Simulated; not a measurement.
## What other settings do to the phonons of BN (F-43m)

Which inputs matter for the phonons of BN (F-43m), and which break the run?

Method: DFT PBE+D3(BJ), scalar-relativistic, plane waves, PAW.

### Step 1. Set-up

The structure is cubic, space group F-43m (No. 216). The conventional cell has a = 3.607 Å, b = 3.607 Å, c = 3.607 Å, α = 90.00°, β = 90.00°, γ = 90.00°. Nearest to B lie 4 N at 1.56 Å. Nearest to N lie 4 B at 1.56 Å. Farther neighbours and most contacts between anions are not listed.

### Step 2. Response at finite wavevector

The cell comes from relaxations at this level that are not shown. Stability and thermal properties need the whole zone. Linear response on a 4×4×4 q mesh gives force constants as far as a supercell of that size would.

input.yaml reads:

```yaml
crystal:
  lattice:
    - [0.0, 1.8032643345, 1.8032643345]
    - [1.8032643345, 0.0, 1.8032643345]
    - [1.8032643345, 1.8032643345, 0.0]
  atoms:
    - { symbol: B, position: [0.0, 0.0, 0.0] }
    - { symbol: "N", position: [0.75, 0.75, 0.75] }
kpoints:
  mp_grid: { grid: [12, 12, 12] }
hamiltonian:
  xc: pbe
  dispersion: d3bj
scf:
  occupations: { method: fixed }
output:
  eigenvalues: true
phonons:
  method: dfpt
  dielectric: true
  rigid_motions: translations
  raman: true
  qmesh: [4, 4, 4]
  temperatures: { t_max: 1000, t_step: 50 }
  qpath:
    path:
      - [[0.0, 0.0, 0.0], [-0.5, -0.5, 0.0], [-0.375, -0.375, 0.25]]
      - [[-0.375, 0.0, 0.375], [0.0, 0.0, 0.0], [0.0, 0.0, 0.5], [-0.5, -0.25, 0.25], [-0.5, -0.5, 0.0]]
    npoints: 10
```

The run is started by

```sh
> dft run input.yaml --threads 4 --pin off --max-ram 7168MiB --backend cpu --events-out ev --progress --plain --runs-dir out
```

Numbers of over 12 decimals in the logs are rounded to 6 here.

What it wrote:

```text
Warning: phonons: the dynamical matrix that this run interpolates holds no multipole term above the dipole-dipole one, and a site of this crystal is no centre of inversion, so its interpolated transverse optical and acoustic branches and sound speeds can stay off near Gamma, and the density of states and the thermodynamics with them. What a run solves at a wave vector of phonons.qpoints, Gamma apart, where the deck admits one, is free of this, and under fd what a larger phonons.supercell samples
Engine: dft, x86_64-unknown-linux-gnu
Pseudopotentials: kind: paw
Pseudopotential: B, paw, valence charge 3, recommended cutoff 420 eV (normal), B.paw
Pseudopotential: N, paw, valence charge 5, recommended cutoff 420 eV (normal), N.paw
Functional definition: PBE
  parameter kappa = 0.804
  parameter beta = 0.066725
  exchange = pbe_x(kappa = kappa, mu = beta*pi^2/3)
  correlation = pbe_c(beta = beta)
Crystal: 2 atoms, lattice volume = 11.728 Å³
Basis set: ecut = 420 eV, 259 PW (Γ), exchange–correlation on 36×36×36 points (8 copies of the dense FFT grid, shifted against one another)
Bands: 8, of which v1, the nominal top of the filled ones, is band 4 counted from 1 (3 counted from 0)
Symmetry: 24 space group operations
k-points: 280 of 1728 (irreducible under 4 space group operations, time reversal used)
Non-local potential: B, projectors of the file, l = 0: 2, l = 1: 2, l = 2: 1
Non-local potential: N, projectors of the file, l = 0: 2, l = 1: 2, l = 2: 1
PAW form: soft (Blöchl's): semilocal exchange-correlation on the pseudo side does not see the compensation charge
PAW one-centre angular grid: B, 110 points (default); XC on 64 Gauss nodes
PAW one-centre angular grid: N, 110 points (default); XC on 64 Gauss nodes
Initial density: superposition of atomic densities (neutral atoms: chi_scale 0, normalization atom), corrected by the library's trained network
Initial wavefunctions: pseudopotential atomic-orbital guess
Functional: x = pbe(κ = 0.804, μ = 0.219515), c = pbe(β = 0.066725)
SCF iter   1: F=—  HF=-542.693937 eV  |F-HF|=—  |Δ(HF+E_count)|=         —  Δρ=1.52e-3  dr2=1.24e-4  ethr=1.77e-3  ⟨swp⟩=3.9  Hψ=12705  notcnv=0  defer=446
preconditioner: auto → none  [insulator: Δε(μ)=4.480 eV  Ē_g=20.113 eV  n_scr=0 (ndim 8)  ℏωp=30.7 eV  f_vac=0.000  ε∞_Penn≈3.3]
SCF iter   2: F=—  HF=-542.694082 eV  |F-HF|=—  |Δ(HF+E_count)|=   1.45e-4  Δρ=8.15e-4  dr2=2.15e-5  ethr=1.55e-6  ⟨swp⟩=2.0  Hψ=6110  notcnv=0  defer=501
SCF iter   3: F=—  HF=-542.694135 eV  |F-HF|=—  |Δ(HF+E_count)|=   5.35e-5  Δρ=3.26e-4  dr2=5.34e-6  ethr=2.69e-7  ⟨swp⟩=2.5  Hψ=3461  notcnv=0  defer=266
SCF iter   4: F=—  HF=-542.694147 eV  |F-HF|=—  |Δ(HF+E_count)|=   1.21e-5  Δρ=2.29e-5  dr2=1.59e-8  ethr=6.67e-8  ⟨swp⟩=2.2  Hψ=3239  notcnv=0
SCF iter   5: F=—  HF=-542.694147 eV  |F-HF|=—  |Δ(HF+E_count)|=   6.48e-7  Δρ=7.70e-6  dr2=1.68e-9  ethr=1.99e-10  ⟨swp⟩=2.5  Hψ=3163  notcnv=0
SCF iter   6: F=-542.694147 eV  HF=-542.694147 eV  |F-HF|=8.07e-12  |Δ(HF+E_count)|=   4.94e-9  Δρ=7.76e-7  dr2=2.40e-11  ethr=1.25e-12  ⟨swp⟩=5.1  Hψ=13040  notcnv=0
SCF 1 converged in 6 iterations: F = -542.694147 eV  dr2 = 2.40e-11
  greatest PAW one-centre occupation: 0.788 electrons in one spin orbital (limit 2), on the N atom at site 1 (counted from 0), in its partial waves of l = 0
NSCF: frozen V_eff on 1 k-points
DFPT response loops at Γ: preconditioner auto → none (the input reference at scf.mixing.eps_inf says where Resta's filter doesn't serve); β = 0.50; Broyden in place of MSR1
── the response to a field inside a basis, on 12×12×12 k-points: an SCF that follows is theirs, and a resumed run solves both again ──
Bands: 5, of which v1, the nominal top of the filled ones, is band 4 counted from 1 (3 counted from 0)
k-points: 182
Initial density: handed on by an earlier stage of this run
Initial wavefunctions: pseudopotential atomic-orbital guess (no wavefunctions were taken with the density)
Eigensolver: Dense (182 Hₖ)
SCF iter   1: F=—  HF=-542.698860 eV  |F-HF|=—  |Δ(HF+E_count)|=         —  Δρ=7.65e-4  dr2=8.60e-6  ethr=1.00e-1
preconditioner: auto → none  [insulator: Δε(μ)=4.672 eV  Ē_g=16.483 eV  n_scr=0 (ndim 8)  ℏωp=30.7 eV  f_vac=0.000  ε∞_Penn≈4.5]
SCF iter   2: F=—  HF=-542.698873 eV  |F-HF|=—  |Δ(HF+E_count)|=   1.30e-5  Δρ=3.73e-4  dr2=2.09e-6  ethr=1.08e-7
SCF iter   3: F=—  HF=-542.698879 eV  |F-HF|=—  |Δ(HF+E_count)|=   5.08e-6  Δρ=1.07e-4  dr2=6.23e-7  ethr=2.61e-8
SCF iter   4: F=—  HF=-542.698879 eV  |F-HF|=—  |Δ(HF+E_count)|=   6.73e-9  Δρ=1.21e-5  dr2=5.16e-9  ethr=7.79e-9
SCF iter   5: F=-542.698879 eV  HF=-542.698879 eV  |F-HF|=2.55e-11  |Δ(HF+E_count)|=   2.87e-9  Δρ=9.82e-7  dr2=3.40e-11  ethr=6.45e-11
SCF 1 converged in 5 iterations: F = -542.698879 eV  dr2 = 3.40e-11
  greatest PAW one-centre occupation: 0.787 electrons in one spin orbital (limit 2), on the N atom at site 1 (counted from 0), in its partial waves of l = 0
DFPT response loops at Γ: mixed as the last ones told, above
DFPT response loops at Γ: mixed as the last ones told, above
DFPT response loops at Γ: mixed as the last ones told, above
NSCF: frozen V_eff on 72 k-points
NSCF: frozen V_eff on 1872 k-points
DFPT response loops at q = (0, 0, 0.25) (fractional): mixed as the last ones told, above
NSCF: frozen V_eff on 952 k-points
DFPT response loops at q = (0, 0, -0.5) (fractional): mixed as the last ones told, above
NSCF: frozen V_eff on 1020 k-points
DFPT response loops at q = (0, 0.25, 0.25) (fractional): mixed as the last ones told, above
NSCF: frozen V_eff on 3456 k-points
DFPT response loops at q = (0, 0.25, -0.5) (fractional): mixed as the last ones told, above
NSCF: frozen V_eff on 1872 k-points
DFPT response loops at q = (0, 0.25, -0.25) (fractional): mixed as the last ones told, above
NSCF: frozen V_eff on 560 k-points
DFPT response loops at q = (0, -0.5, -0.5) (fractional): mixed as the last ones told, above
NSCF: frozen V_eff on 1020 k-points
DFPT response loops at q = (0.25, -0.5, -0.25) (fractional): mixed as the last ones told, above
SCF converged after 6 iterations
Free energy (F): -542.694147 eV
Harris-Foulkes:  -542.694147 eV  (|F-HF|=8.07e-12)
Internal energy: -542.694147 eV  (E = F + TS)
E sigma→0 (E₀):  -542.694147 eV
Fermi energy:    11.293131 eV
--- Per-component energies (eV) ---
  E_band       = 27.067911
  E_kinetic    = 186.036105
  E_local      = -174.608705  (includes V_loc(G=0)·N_el)
  E_nonlocal   = 56.645144
  E_hartree    = 48.926143
  E_xc         = -93.550685
  E_vxc        = -116.367047  (∫ρ·V_xc dr)
  E_paw        = -206.494406  (= ΣΔE_a)
  E_vpaw       = -22.489984  (= ΣTr[D̂ρ^β])
  E_aug_tail   = 0.000104  (compensation charges beyond the density's cutoff)
  E_ewald      = -359.226455
  E_disp       = -0.421391  (pairwise vdW)
  E_smearing   = -0.000000  (= −TS)
  E_closure    = 0.000000  (closes the sum)
  Σ components = -542.694147   (vs F -542.694147, Δ=0.00e0)
--- Band table (eV; the first three rows and the last of 280) ---
  k-point 0: bands = ["-9.0186", "11.2931", "11.2931", "11.2931", "20.1578", "20.1578", "20.1578", "21.7294"]
  k-point 1: bands = ["-8.8485", "10.3786", "11.1125", "11.1125", "20.3731", "20.4340", "20.4340", "22.2912"]
  k-point 2: bands = ["-8.3446", "8.2685", "10.6693", "10.6693", "20.6982", "21.0741", "21.0741", "23.6177"]
  k-point 279: bands = ["-3.0745", "3.6764", "4.2769", "4.7415", "20.9291", "24.6737", "25.8479", "26.0612"]
--- Phonons (Γ-DFPT): 2 representative perturbations + reference, on 280 of 1728 k-points (Σ response iterations 6) ---
  k mesh reduced under 4 symmetry operations, with k and −k counted as one. Each operation leaves every solved perturbation unchanged. A smaller set is not considered because the run solves the response to a homogeneous field
  ASR residual: 2.334e-4 → 0.000e0 eV/Å²; symmetrization residual: 9.719e-7 eV/Å²
  pairwise dispersion correction: d3bj (s6 = 1.0, s8 = 0.7875, a1 = 0.4289, a2_bohr = 4.4407), with the weights of each atom's references fixed at the reference crystal's, and the forces and stress that the weights' published response gives there kept as a pressure on the atom's counted neighbours (hamiltonian.dispersion)
  ASR residual per site (eV/Å²): 3.50e-5 2.33e-4
  Γ frequencies (cm⁻¹): 0.00 0.00 0.00 1045.92 1045.92 1045.92
  ε∞ (high-frequency dielectric tensor):
        4.598848     0.000000     0.000000
       -0.000000     4.598848    -0.000000
        0.000000     0.000000     4.598848
  ε⁰ (static dielectric tensor: ions relaxed, cell fixed):
        6.885353     0.000000     0.000000
       -0.000000     6.885353    -0.000000
        0.000000    -0.000000     6.885353
  ε⁰ − ε∞ (ionic part):
        2.286505     0.000000     0.000000
        0.000000     2.286505    -0.000000
        0.000000    -0.000000     2.286505
  softest optical mode at Γ: 1045.92 cm⁻¹; the repairs (sum rule, projections) moved no ω² at Γ by more than (2.16 cm⁻¹)²
  Born effective charges Z* (e; rows j = field, columns β = displacement):
    site 0:
         1.90717   -0.00000    0.00000
         0.00000    1.90717    0.00000
         0.00000   -0.00000    1.90717
    site 1:
        -1.90717    0.00000   -0.00000
        -0.00000   -1.90717   -0.00000
        -0.00000    0.00000   -1.90717
  Z* charge neutrality: 6.951e-6 e pre-enforcement
  k-mesh period / interband length: 30.6 Å / 1.29 Å = 23.66 at k = (0.0000, 0.0000, 0.0000), direct gap 8.865 eV — 14 or more, which is no proof of convergence
  Raman tensors (in the event stream and the table raman_tensors.tsv): an entry may err by 1.1e-3 Å², one of the second-order susceptibility by 4.2e-3 pm/V (basis, points and sum rule); their sum over the sites missed zero by 3.352e-6 Å² ahead of its enforcement
  optical modes at Γ without the LO–TO term, one row a degenerate level:
      ω (cm⁻¹)  modes    IR ((D/Å)²/amu)  static Raman (Å⁴/amu)  depolarisation
       1045.92      3            41.2613                21.7301           0.750
  optical modes at Γ + LO–TO along q̂ = [1.0000, 0.0000, 0.0000]:
      ω (cm⁻¹)  modes    IR ((D/Å)²/amu)  static Raman (Å⁴/amu)  depolarisation
       1045.92      2            27.5075                14.4868           0.750
       1279.79      1            13.7538                15.1361           0.750
  optical modes at Γ + LO–TO along q̂ = [0.0000, 1.0000, 0.0000]:
      ω (cm⁻¹)  modes    IR ((D/Å)²/amu)  static Raman (Å⁴/amu)  depolarisation
       1045.92      2            27.5075                14.4868           0.750
       1279.79      1            13.7538                15.1361           0.750
  optical modes at Γ + LO–TO along q̂ = [0.0000, 0.0000, 1.0000]:
      ω (cm⁻¹)  modes    IR ((D/Å)²/amu)  static Raman (Å⁴/amu)  depolarisation
       1045.92      2            27.5075                14.4868           0.750
       1279.79      1            13.7538                15.1361           0.750
--- Phonons (arbitrary-q DFPT): 8 irreducible q on the 4×4×4 mesh ---
  q = [0.0000, 0.0000, 0.0000] (star 1, of the zone-centre solve; hermiticity 7.92e-8, symmetrization 2.41e-15): 0.00 0.00 0.00 1045.92 1045.92 1045.92
  q = [0.0000, 0.0000, 0.2500] (star 8, 2 solved perturbations on 936 of 1728 k-point pairs; hermiticity 4.16e-8, symmetrization 8.48e-15): 351.52 351.52 630.32 1014.46 1014.46 1242.98
  q = [0.0000, 0.0000, -0.5000] (star 4, 2 solved perturbations on 476 of 1728 k-point pairs; hermiticity 2.54e-8, symmetrization 9.42e-15): 484.34 484.34 974.41 986.88 986.88 1133.73
  q = [0.0000, 0.2500, 0.2500] (star 6, 4 solved perturbations in 1608 linear systems a pass and spin channel, the states on 510 of 1728 k-point pairs; hermiticity 3.55e-8, symmetrization 8.38e-15): 471.92 471.92 650.06 995.08 995.08 1255.06
  q = [0.0000, 0.2500, -0.5000] (star 24, 4 solved perturbations in 5328 linear systems a pass and spin channel, the states on 1728 of 1728 k-point pairs; hermiticity 1.61e-8, symmetrization 2.02e-15): 602.25 718.47 882.87 948.90 990.53 1124.34
  q = [0.0000, 0.2500, -0.2500] (star 12, 4 solved perturbations in 2892 linear systems a pass and spin channel, the states on 936 of 1728 k-point pairs; hermiticity 2.47e-8, symmetrization 3.53e-15): 529.29 689.84 786.44 963.67 1023.30 1140.82
  q = [0.0000, -0.5000, -0.5000] (star 3, 4 solved perturbations in 886 linear systems a pass and spin channel, the states on 280 of 1728 k-point pairs; hermiticity 1.92e-8, symmetrization 2.96e-15): 697.75 697.75 908.36 908.36 1012.20 1153.11
  q = [0.2500, -0.5000, -0.2500] (star 6, 4 solved perturbations in 1544 linear systems a pass and spin channel, the states on 510 of 1728 k-point pairs; hermiticity 4.95e-9, symmetrization 5.62e-15): 777.88 807.72 875.90 969.84 976.90 1007.39
  sum rule: each row above includes the acoustic sum rule's correction from the zone centre's row sums; it moved no ω² by more than (2.13 cm⁻¹)²
  mesh force constants: q→R imaginary residual 1.98e-18; ASR residual 2.334e-4 → 0.000e0 eV/Å²; symmetrization residual 2.842e-14 eV/Å²
  interpolated dispersion: 63 rows × 6 modes
  density of states and harmonic sums: on the 32×32×32 q-mesh, interpolated from the force constants of a 4×4×4 supercell (with the dipole–dipole term)
  largest difference from the sums on the solved wave vectors: F 5.32e-3 eV, S 9.47e-6 and C_V 3.93e-6 eV/K
  zero-point energy: 0.316313 eV/cell   skipped modes (ω ≤ 0): 3   left out of the sums: 1.53e-5 of the cell's modes: C_V's classical limit lies that fraction below 3 k_B per atom; for a crystal, a wire or a layer, F and S can be off by more, and a phonons.interpolated_qmesh denser along its periods is the remedy for the sampling
```

Run time: 85 s. Hardware: 4 threads of Intel Xeon 6975P-C (Granite Rapids), shared host; peak memory 0.95 GiB; 3.7 min of CPU time.

Reading the cycles: dr2 is the Hartree energy of the density residual (eV), the measure of convergence; HF is the Harris–Foulkes estimate of the energy, which meets the free energy F at convergence.

This step gave:

| Quantity | Value |
| --- | --- |
| gap on the k-mesh | 4.479 eV |
| volume per atom | 5.864 Å³ |
| sum-rule residual before enforcement | 2.33e-4 eV/Å² |
| miss of the charge sum rule | 6.95e-6 e |
| lowest frequency on the path | 0 cm⁻¹ |
| point group | -43m |
| highest frequency on the path or at a solved wavevector | 1280 cm⁻¹ |
| mean frequency | 850.4 cm⁻¹ |
| Debye temperature (second moment) | 1638 K |
| logarithmic mean frequency | 810.6 cm⁻¹ |
| highest optical mode at the zone centre (no LO-TO term) | 1046 cm⁻¹ |
| lowest optical zone-centre mode | 1046 cm⁻¹ |
| mean high-frequency dielectric constant | 4.599 |
| largest Born charge (third of the trace) | 1.907 e |
| mean static dielectric constant | 6.885 |
| top of the zone-centre spectrum with the field | 1280 cm⁻¹ |

Frequencies (cm⁻¹) solved at each irreducible wavevector; negative means imaginary. Frequencies by wavevector, by row:

```
q in reciprocal lattice units  star  mode 1  mode 2  mode 3  mode 4  mode 5  mode 6
                        0 0 0     1       0       0       0    1046    1046    1046
                     0 0 0.25     8   351.5   351.5   630.3    1014    1014    1243
                     0 0 -0.5     4   484.3   484.3   974.4   986.9   986.9    1134
                  0 0.25 0.25     6   471.9   471.9   650.1   995.1   995.1    1255
                  0 0.25 -0.5    24   602.2   718.5   882.9   948.9   990.5    1124
                 0 0.25 -0.25    12   529.3   689.8   786.4   963.7    1023    1141
                  0 -0.5 -0.5     3   697.8   697.8   908.4   908.4    1012    1153
              0.25 -0.5 -0.25     6   777.9   807.7   875.9   969.8   976.9    1007
```

Symmetry leaves 8 wavevectors to solve. The lowest mode among them, the acoustic zeros apart, lies at q = (0, 0, 0.25) and is real, 352 cm⁻¹.

[end of part 1 of 2]

[Logs are printed without paths, hosts, clocks, repeated set-up lines and the standing remarks that a program may print on its own settings, such as how far it seeks lower states.]

[Hosts, paths, dates, database ids (printed as entryN), source tags and the programs' standing remarks are cut or masked in the printed files.]
